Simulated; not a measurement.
Two G0W0 runs on Ga2Se3 (Cc).

Symmetry: Cc, No. 9, monoclinic system. The conventional cell has a = 6.660 Å, b = 11.650 Å, c = 6.660 Å, α = 90.00°, β = 108.12°, γ = 90.00°. Nearest to Ga lie 4 Se at 2.32 to 2.47 Å. Nearest to Ga lie 4 Se at 2.34 to 2.48 Å. Se has 3 Ga at 2.47 Å nearest. Nearest to Se lie 3 Ga at 2.42 to 2.48 Å. Nearest to Se lie 2 Ga at 2.32 to 2.34 Å. Farther neighbours and most contacts between anions are not listed.

```
Ga Se
1.0
     3.33000   -5.82500    0.00000
     3.33000    5.82500    0.00000
    -2.07131    0.00000    6.32971
Ga Se
4 6
Cartesian
  1.0651 2.9917 6.3088
  2.1007 -2.9917 3.1440
  3.3300 -0.9297 0.0000
  2.2943 0.9297 3.1649
  2.1680 -2.9964 0.6792
  1.1324 2.9964 3.8440
  1.9813 0.9530 0.7064
  0.9456 -0.9530 3.8713
  5.5029 -0.9238 0.8659
  4.4672 0.9238 4.0308
```

The cell and positions come from the Crystallography Open Database and are kept as given unless a step says otherwise.

The first (start LDA, 4×4×4 mesh, 732 empty bands, screening to 120 eV, hard PAW files; 1 × NVIDIA GB200 (shared by 2 runs) with 16 threads of Arm Neoverse V2, shared host) gave, on its mesh: starting gap 0.99 eV, G0W0 gap 2.08 eV, RPA ε∞ (mean) 8.84, 4.1 min.

Question: The second changes empty bands from 732 to 1460 and screening cutoff (eV) from 120.0 to 190.0. What does it give?

It gave: starting gap 0.99 eV, G0W0 gap 2.06 eV, RPA ε∞ (mean) 8.85, 18 min. The G0W0 gap moves by −0.01 eV, +0.00 eV from the start and −0.01 eV from the correction. Σc changes by −0.15 eV at the valence top and −0.16 eV at the conduction bottom, and Σx − Vxc between them by +0.00 eV.

Limits: not at the basis limit; no spin-orbit coupling.

[Paths, hosts, dates, memory and timing lines, banners, echoed tables and standing remarks are left out of the program output.]

[Logs are printed without paths, hosts, clocks, repeated set-up lines and the standing remarks that a program may print on its own settings, such as how far it seeks lower states.]

[Runs of the session that timed out or met a known fault of the program may be left out.]

[Cells called generated may have been cut or substituted from an entry of the Crystallography Open Database or the Materials Project.]

[Hosts, paths, dates, database ids (printed as entryN), source tags and the programs' standing remarks are cut or masked in the printed files.]
